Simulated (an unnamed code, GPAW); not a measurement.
# Optical response of a layer of TiS2

Aim: how much light one layer of TiS2 absorbs, and at which energies. The cell is first relaxed with the unnamed code.

Calculated with GPAW 26.7.0; DFT, revPBE, plane-wave PAW (GPAW data sets), scalar-relativistic, RPA, optical limit.

**1. Starting point**

The cell holds 3 atoms: 1 Ti and 2 S. Cell: a = 3.412 Å, b = 3.412 Å, c = 29.495 Å, α = 90.0°, β = 90.0°, γ = 120.0°. It derives from TiS2. One layer cut from layered TiS2. Vacuum lies along c. The height across the vacuum is the one that the program set for its solve, not the one typed.

**2. Relaxation**

The structure was built or cut out here, so it is relaxed before any spectrum is computed.

This step: DFT, revPBE, plane-wave PAW, default files, scalar-relativistic, relaxation (unnamed code).

input.yaml

```yaml
crystal:
  lattice:
    - [3.412, 0.0, 0.0]
    - [-1.706, 2.95487868, 0.0]
    - [0.0, 0.0, 18.8475]
  atoms:
    - { symbol: Ti, position: [0.0, 0.0, 0.5] }
    - { symbol: S, position: [0.33333333, 0.66666667, 0.42445948] }
    - { symbol: S, position: [0.66666667, 0.33333333, 0.57554052] }
  periodic: [true, true, false]
kpoints:
  mp_grid: { grid: [8, 8, 1] }
scf:
  occupations: { method: fermi_dirac, width: 0.05 }
hamiltonian:
  xc: revpbe
output:
  forces: true
  stress: true
  write_density: true
  write_potential: true
  elf: true
  volumetric_format: npy
relax:
  f_tol: 0.02
  max_steps: 50
  cell: {}
```

Launch:

```bash
dft run input.yaml --threads 1 --pin off --max-ram 4096MiB --backend cpu --events-out ev --progress --plain --runs-dir out
```

Numbers of over 12 decimals in the logs are rounded to 6 here.

Log:

```text
Warning: crystal.periodic: the lattice vector that does not repeat stood 0.000° off the slab's normal, 18.848 Å along it as the deck builds it. The run solves the slab on a vector along the normal, 29.495 Å long, with every atom where it was (on the deck's vector they left 16.00 Å outside them, and the widest stretch free of ions among them is 1.42 Å). A fractional position that the run reports is one of the run's ce [...]
crystal.periodic: the lattice vector that does not repeat stood 0.000° off the slab's normal, 18.848 Å along it as the deck builds it. The run solves the slab on a vector along the normal, 29.495 Å long, with every atom where it was (on the deck's vector they left 16.00 Å outside them, and the widest stretch free of ions among them is 1.42 Å). A fractional position that the run reports is one of the run's cell, which [...]
Engine: dft, aarch64-unknown-linux-gnu
Pseudopotentials: kind: paw
Pseudopotential: Ti, paw, valence charge 12, recommended cutoff 420 eV (normal), Ti.paw
Pseudopotential: S, paw, valence charge 6, recommended cutoff 420 eV (normal), S.paw
Functional definition: revPBE
  parameter kappa = 1.245
  parameter beta = 0.066725
  exchange = pbe_x(kappa = kappa, mu = beta*pi^2/3)
  correlation = pbe_c(beta = beta)
Crystal: 3 atoms, lattice volume = 297.370 Å³
Basis set: ecut = 420 eV, 5835 PW (Γ), exchange–correlation on 48×48×400 points (8 copies of the dense FFT grid, shifted against one another)
Bands: 16, of which v1, the nominal top of the filled ones, is band 12 counted from 1 (11 counted from 0)
Symmetry: 12 space group operations
Space group: P-3m1 (ITA 164), of the structure as read, at distance tolerance 6.7e-5 Å
k-points: 10 of 64
Non-local potential: Ti, projectors of the file, l = 0: 3, l = 1: 2, l = 2: 3, l = 3: 1
Non-local potential: S, projectors of the file, l = 0: 2, l = 1: 2, l = 2: 2
PAW form: soft (Blöchl's): semilocal exchange-correlation on the pseudo side does not see the compensation charge
PAW frozen core: Ti, regenerated for the run's functional, and the local potential with it (the file was generated under x = pbe(κ = 0.804, μ = 0.219515), c = pbe(β = 0.066725))
PAW frozen core: S, regenerated for the run's functional, and the local potential with it (the file was generated under x = pbe(κ = 0.804, μ = 0.219515), c = pbe(β = 0.066725))
PAW one-centre angular grid: Ti, 590 points (default); XC on 64 Gauss nodes
PAW one-centre angular grid: S, 110 points (default); XC on 64 Gauss nodes
Initial density: superposition of atomic densities (neutral atoms: chi_scale 0, normalization atom), corrected by the library's trained network
Initial wavefunctions: pseudopotential atomic-orbital guess
Functional: x = revpbe(κ = 1.245, μ = 0.219515), c = pbe(β = 0.066725)
SCF iter   1: F=—  HF=-4315.818296 eV  |F-HF|=—  |Δ(HF+E_count)|=         —  Δρ=2.08e-3  dr2=2.66e-2  ethr=1.77e-3  ⟨swp⟩=11.3  Hψ=1331  notcnv=0
preconditioner: auto → LDOS  [insulator: Δε(μ)=0.128 eV  Ē_g=6.950 eV  σ=0.050 eV  W_gap=0.55  n_scr=16 (ndim 8)  ℏωp=8.6 eV  f_vac=0.772  D(μ)=0.60/eV (n_scr^D=4)  ε∞_Penn≈2.5  β→1.0]
SCF iter   2: F=—  HF=-4315.828154 eV  |F-HF|=—  |Δ(HF+E_count)|=   9.86e-3  Δρ=3.92e-3  dr2=1.07e-1  ethr=1.11e-4  ⟨swp⟩=3.9  Hψ=489  notcnv=0
SCF iter   3: F=—  HF=-4315.816957 eV  |F-HF|=—  |Δ(HF+E_count)|=   1.12e-2  Δρ=5.69e-4  dr2=2.23e-3  ethr=1.11e-4  ⟨swp⟩=2.0  Hψ=260  notcnv=0
SCF iter   4: F=—  HF=-4315.816685 eV  |F-HF|=—  |Δ(HF+E_count)|=   2.72e-4  Δρ=8.89e-5  dr2=3.97e-5  ethr=9.29e-6  ⟨swp⟩=2.6  Hψ=270  notcnv=0
SCF iter   5: F=—  HF=-4315.816523 eV  |F-HF|=—  |Δ(HF+E_count)|=   1.62e-4  Δρ=7.76e-6  dr2=1.75e-7  ethr=1.65e-7  ⟨swp⟩=3.2  Hψ=340  notcnv=0
SCF iter   6: F=-4315.816524 eV  HF=-4315.816524 eV  |F-HF|=4.00e-8  |Δ(HF+E_count)|=   6.67e-7  Δρ=4.68e-6  dr2=7.30e-8  ethr=4.17e-10  ⟨swp⟩=14.7  Hψ=1592  notcnv=0
SCF 1 converged in 6 iterations: F = -4315.816524 eV  dr2 = 7.30e-8
  greatest PAW one-centre occupation: 0.999 electrons in one spin orbital (limit 2), on the Ti atom at site 0 (counted from 0), in its partial waves of l = 0
relax step   1: F+E_penalty+E_count = -4315.81652368 eV  Δ(F+E_penalty+E_count) = +0.000e0 eV  max|allowed force component| = 1.200e-1 eV/Å  Δτ_max = 0.0000 Å  P = +1.104 N/m  Ω = 297.370 Å³  fix = [c, alpha, beta]  reactions: c +0.000 N/m  (6 SCF iters, dr2 threshold 1.00e-7 eV, accepted)
Crystal: 3 atoms, lattice volume = 301.349 Å³
Basis set: ecut = 420 eV, 5871 PW (Γ), exchange–correlation on 48×48×400 points (8 copies of the dense FFT grid, shifted against one another)
Initial density: handed on by an earlier stage of this run
Initial wavefunctions: those handed on with the density
iter 1 solved again at ethr=2.50e-5 eV; its pass at ethr=3.10e-3 eV (dr2=5.99e-3 eV) is discarded
SCF iter   1: F=—  HF=-4315.823012 eV  |F-HF|=—  |Δ(HF+E_count)|=         —  Δρ=7.42e-4  dr2=5.17e-3  ethr=2.50e-5  ⟨swp⟩=3.1  Hψ=1438  notcnv=0
preconditioner: auto → LDOS  [insulator: Δε(μ)=0.145 eV  Ē_g=6.840 eV  σ=0.050 eV  W_gap=0.60  n_scr=16 (ndim 8)  ℏωp=8.6 eV  f_vac=0.773  D(μ)=0.55/eV (n_scr^D=4)  ε∞_Penn≈2.6  β→1.0]
SCF iter   2: F=—  HF=-4315.825387 eV  |F-HF|=—  |Δ(HF+E_count)|=   2.37e-3  Δρ=1.68e-3  dr2=2.50e-2  ethr=2.16e-5  ⟨swp⟩=2.3  Hψ=276  notcnv=0  recentre
SCF iter   3: F=—  HF=-4315.822385 eV  |F-HF|=—  |Δ(HF+E_count)|=   3.00e-3  Δρ=2.08e-4  dr2=3.46e-4  ethr=2.16e-5  ⟨swp⟩=2.9  Hψ=318  notcnv=0
SCF iter   4: F=—  HF=-4315.822354 eV  |F-HF|=—  |Δ(HF+E_count)|=   3.13e-5  Δρ=3.58e-5  dr2=2.60e-6  ethr=1.44e-6  ⟨swp⟩=2.9  Hψ=293  notcnv=0
SCF iter   5: F=—  HF=-4315.822201 eV  |F-HF|=—  |Δ(HF+E_count)|=   1.52e-4  Δρ=1.20e-5  dr2=1.90e-7  ethr=1.25e-9  ⟨swp⟩=14.9  Hψ=1615  notcnv=0
SCF iter   6: F=-4315.822201 eV  HF=-4315.822202 eV  |F-HF|=8.40e-8  |Δ(HF+E_count)|=   2.37e-7  Δρ=5.79e-6  dr2=8.65e-8  ethr=7.94e-10  ⟨swp⟩=10.5  Hψ=1394  notcnv=0
SCF 2 converged in 6 iterations: F = -4315.822201 eV  dr2 = 8.65e-8
relax step   2: F+E_penalty+E_count = -4315.82220142 eV  Δ(F+E_penalty+E_count) = -5.678e-3 eV  max|allowed force component| = 1.920e-2 eV/Å  Δτ_max = 0.0016 Å  P = +0.314 N/m  Ω = 301.349 Å³  energy of the carried Pulay correction = -5.171e-5 eV  fix = [c, alpha, beta]  reactions: c +0.000 N/m  (6 SCF iters, dr2 threshold 3.00e-7 eV, accepted)
Crystal: 3 atoms, lattice volume = 303.597 Å³
Basis set: ecut = 420 eV, 5895 PW (Γ), exchange–correlation on 48×48×400 points (8 copies of the dense FFT grid, shifted against one another)
iter 1 solved again at ethr=3.37e-6 eV; its pass at ethr=3.10e-3 eV (dr2=8.09e-4 eV) is discarded
SCF iter   1: F=—  HF=-4315.822961 eV  |F-HF|=—  |Δ(HF+E_count)|=         —  Δρ=2.76e-4  dr2=5.76e-4  ethr=3.37e-6  ⟨swp⟩=3.0  Hψ=1428  notcnv=0
preconditioner: auto → LDOS  [insulator: Δε(μ)=0.172 eV  Ē_g=6.799 eV  σ=0.050 eV  W_gap=0.68  n_scr=16 (ndim 8)  ℏωp=8.5 eV  f_vac=0.773  D(μ)=0.46/eV (n_scr^D=4)  ε∞_Penn≈2.6  β→1.0]
SCF iter   2: F=—  HF=-4315.823194 eV  |F-HF|=—  |Δ(HF+E_count)|=   2.33e-4  Δρ=4.94e-4  dr2=2.35e-3  ethr=2.40e-6  ⟨swp⟩=2.7  Hψ=277  notcnv=0  recentre
SCF iter   3: F=—  HF=-4315.822900 eV  |F-HF|=—  |Δ(HF+E_count)|=   2.95e-4  Δρ=1.20e-4  dr2=1.01e-4  ethr=2.40e-6  ⟨swp⟩=2.0  Hψ=221  notcnv=0
SCF iter   4: F=—  HF=-4315.822721 eV  |F-HF|=—  |Δ(HF+E_count)|=   1.79e-4  Δρ=1.70e-5  dr2=1.24e-6  ethr=4.21e-7  ⟨swp⟩=2.5  Hψ=259  notcnv=0
SCF iter   5: F=-4315.822721 eV  HF=-4315.822721 eV  |F-HF|=5.85e-8  |Δ(HF+E_count)|=   1.97e-7  Δρ=6.22e-6  dr2=8.03e-8  ethr=6.21e-10  ⟨swp⟩=11.6  Hψ=1623  notcnv=0
SCF 3 converged in 5 iterations: F = -4315.822721 eV  dr2 = 8.03e-8
relax step   3: F+E_penalty+E_count = -4315.82272103 eV  Δ(F+E_penalty+E_count) = -5.196e-4 eV  max|allowed force component| = 1.972e-2 eV/Å  Δτ_max = 0.0056 Å  P = +0.008 N/m  Ω = 303.597 Å³  energy of the carried Pulay correction = -8.064e-5 eV  fix = [c, alpha, beta]  reactions: c +0.000 N/m  (5 SCF iters, dr2 threshold 1.49e-7 eV, accepted)
Initial wavefunctions: pseudopotential atomic-orbital guess (no wavefunctions were taken with the density)
iter 1 solved again at ethr=3.58e-7 eV; its pass at ethr=3.10e-3 eV (dr2=8.60e-5 eV) is discarded
SCF iter   1: F=—  HF=-4315.822084 eV  |F-HF|=—  |Δ(HF+E_count)|=         —  Δρ=4.22e-5  dr2=2.01e-7  ethr=3.58e-7  ⟨swp⟩=5.0  Hψ=1982  notcnv=0
preconditioner: auto → LDOS  [insulator: Δε(μ)=0.167 eV  Ē_g=6.794 eV  σ=0.050 eV  W_gap=0.67  n_scr=16 (ndim 8)  ℏωp=8.5 eV  f_vac=0.773  D(μ)=0.48/eV (n_scr^D=4)  ε∞_Penn≈2.6  β→1.0]
SCF iter   2: F=—  HF=-4315.822794 eV  |F-HF|=—  |Δ(HF+E_count)|=   7.10e-4  Δρ=4.25e-6  dr2=5.67e-8  ethr=8.39e-10  ⟨swp⟩=4.2  Hψ=436  notcnv=0
SCF iter   3: F=—  HF=-4315.822790 eV  |F-HF|=—  |Δ(HF+E_count)|=   4.17e-6  Δρ=3.13e-6  dr2=3.47e-8  ethr=2.36e-10  ⟨swp⟩=3.0  Hψ=319  notcnv=0
SCF iter   4: F=—  HF=-4315.822793 eV  |F-HF|=—  |Δ(HF+E_count)|=   3.65e-6  Δρ=1.12e-6  dr2=4.72e-9  ethr=1.45e-10  ⟨swp⟩=2.7  Hψ=251  notcnv=0
SCF iter   5: F=—  HF=-4315.822794 eV  |F-HF|=—  |Δ(HF+E_count)|=   4.32e-7  Δρ=2.99e-7  dr2=4.90e-10  ethr=1.97e-11  ⟨swp⟩=3.3  Hψ=345  notcnv=0
SCF iter   6: F=-4315.822794 eV  HF=-4315.822794 eV  |F-HF|=3.09e-8  |Δ(HF+E_count)|=   5.83e-8  Δρ=7.17e-8  dr2=5.17e-12  ethr=1.00e-12  ⟨swp⟩=10.2  Hψ=1252  notcnv=0
SCF 4 converged in 6 iterations: F = -4315.822794 eV  dr2 = 5.17e-12
relax step   4: F+E_penalty+E_count = -4315.82279390 eV  Δ(F+E_penalty+E_count) = -7.287e-5 eV  max|allowed force component| = 1.965e-2 eV/Å  Δτ_max = 0.0000 Å  P = +0.008 N/m  Ω = 303.597 Å³  fix = [c, alpha, beta]  reactions: c +0.000 N/m  stress off target by 7.57e-3 N/m on what of the cell is left free  SCF on the basis re-selected at this cell (its energy is not comparable with the rows above)  (6 SCF iters)
basis re-selected at this cell: Δ(F+E_penalty+E_count) = -7.287e-5 eV, ΔP = -0.001 N/m vs the last step (what re-selecting the basis moved, of the pressure what is left beyond the Pulay correction that the steps carried, after the strain that the cell walked since its last selection, with what the two solves' SCF thresholds leave and, on support functions, any second-order correction that the steps lacked; it is no m [...]
WARN: The output density's exchange-correlation potential varies sharply where the density is thin. Do not read a vacuum level from v_tot or v_xc, or from such a field of the output density. On a cell that repeats whose density bears no net charge and no dipole along the vacuum's axis use v_es (v_loc + v_h of the components); under efield.dipole_correction with no amplitude use v_es + v_field, which holds any externa [...]
SCF converged after 6 iterations
Free energy (F): -4315.822794 eV
Harris-Foulkes:  -4315.822794 eV  (|F-HF|=3.09e-8)
Internal energy: -4315.818517 eV  (E = F + TS)
E sigma→0 (E₀):  -4315.820655 eV
Entropy (-TS):   -0.004277 eV (-1.426 meV/atom)
Fermi energy:    -5.741282 eV
--- Per-component energies (eV) ---
  E_band       = -540.293306
  E_kinetic    = 483.562739
  E_local      = -32002.772006  (includes V_loc(G=0)·N_el)
  E_nonlocal   = 61.061381
  E_hartree    = 15696.015684
  E_xc         = -292.346587
  E_vxc        = -296.846201  (∫ρ·V_xc dr)
  E_paw        = -2254.186095  (= ΣΔE_a)
  E_vpaw       = -177.330730  (= ΣTr[D̂ρ^β])
  E_aug_tail   = 0.000134  (compensation charges beyond the density's cutoff)
  E_ewald      = 13992.939058
  E_core_change = -0.092824  (= ΣΔE_core)
  E_smearing   = -0.004277  (= −TS)
  E_closure    = -0.000000  (closes the sum)
  Σ components = -4315.822794   (vs F -4315.822794, Δ=0.00e0)
--- Forces (eV/Å), atoms counted from 1 ---
  atom   1  Ti     0.00000000     0.00000000     0.00000000
  atom   2  S     -0.00000000    -0.00000000    -0.01964540
  atom   3  S     -0.00000000     0.00000000     0.01964540
  max |Σ_I F_I| component: 1.85e-17 eV/Å
--- 2D stress c σ (N/m, compression-positive) ---
        0.007568       0.000000       0.000000
        0.000000       0.007568      -0.000000
        0.000000      -0.000000       0.000000
  P = ½ c Tr σ = 0.0076 N/m
--- Band table (eV; the first three rows and the last of 10) ---
  k-point 0: bands = [... 8 lower, -8.5294, -7.0752, -5.8027, -5.8027, -5.3214, -5.3214, -4.6463, -2.2331]
  k-point 1: bands = [... 8 lower, -8.4702, -6.9798, -6.7510, -6.4123, -5.1546, -4.7497, -4.3749, -2.7389]
  k-point 2: bands = [... 8 lower, -8.5687, -8.3775, -6.9779, -6.7510, -5.3490, -4.3478, -4.0818, -2.9163]
  k-point 9: bands = [... 8 lower, -9.2019, -8.4286, -8.1269, -7.9270, -4.7676, -4.2044, -4.1902, -2.8177]
  the weakly bound empty levels are not read free of the cell's end (no_gap_told)
--- Relaxed structure (3 steps of the walk, 3 accepted, 1 SCFs on fresh bases) ---
  F+E_penalty+E_count = -4315.82279390 eV   max|allowed force component| = 1.965e-2 eV/Å   (the final SCF, on the basis selected at the relaxed cell)
  cell:  # Å, volume = 303.5975 Å³
    - [3.447542, 0, 0]
    - [-1.723771, 2.985659, 0]
    - [0, 0, 29.495000]
  atoms:
    - { symbol: Ti, position: [0, 0, 0.319503] }
    - { symbol: S, position: [0.333333, 0.666667, 0.271477] }
    - { symbol: S, position: [0.666667, 0.333333, 0.367530] }
```

The job ended after 12 s (1 thread of Arm Neoverse V2, shared host; peak memory 0.47 GiB).

With the open boundary the program solves in a cell lengthened to 29.5 Å along the normal; volumes below are of that cell.

Step by step:

```tsv
step	energy less that of the first step (eV)	largest force component (eV/Å)	volume (Å³)
1	0.0000	0.1200	297.37
2	-0.0057	0.0192	301.35
3	-0.0062	0.0197	303.60
4*	-0.0063	0.0196	303.60
```

Relaxation steps marked * repeat the geometry before them on a plane-wave basis chosen anew for their cell, so energy and pressure can jump there.

The run keeps the 12 symmetry operations that it works with, so distortions that break them were not tested.

```tsv
cell as run	before	after	change
a (Å)	3.412	3.448	+1.0 %
b (Å)	3.412	3.448	+1.0 %
```

Final coordinates:

```cif
data_structure
_symmetry_space_group_name_H-M 'P 1'
_symmetry_Int_Tables_number 1
_cell_length_a 3.4475
_cell_length_b 3.4475
_cell_length_c 29.4950
_cell_angle_alpha 90.000
_cell_angle_beta 90.000
_cell_angle_gamma 120.000
_cell_volume 303.60
loop_
_atom_site_label
_atom_site_type_symbol
_atom_site_fract_x
_atom_site_fract_y
_atom_site_fract_z
_atom_site_occupancy
Ti1 Ti 0.00000 0.00000 0.31950 1
S2 S 0.33333 0.66667 0.27148 1
S3 S 0.66667 0.33333 0.36753 1
```

The relaxation ends with a largest force component of 0.020 eV/Å.

(Part 1 of 2 ends here.)

[Machine, clock and banner lines and Python warnings are left out of the logs.]

[Logs are printed without paths, hosts, clocks, repeated set-up lines and the standing remarks that a program may print on its own settings, such as how far it seeks lower states.]

[Hosts, paths, dates, database ids (printed as entryN), source tags and the programs' standing remarks are cut or masked in the printed files.]
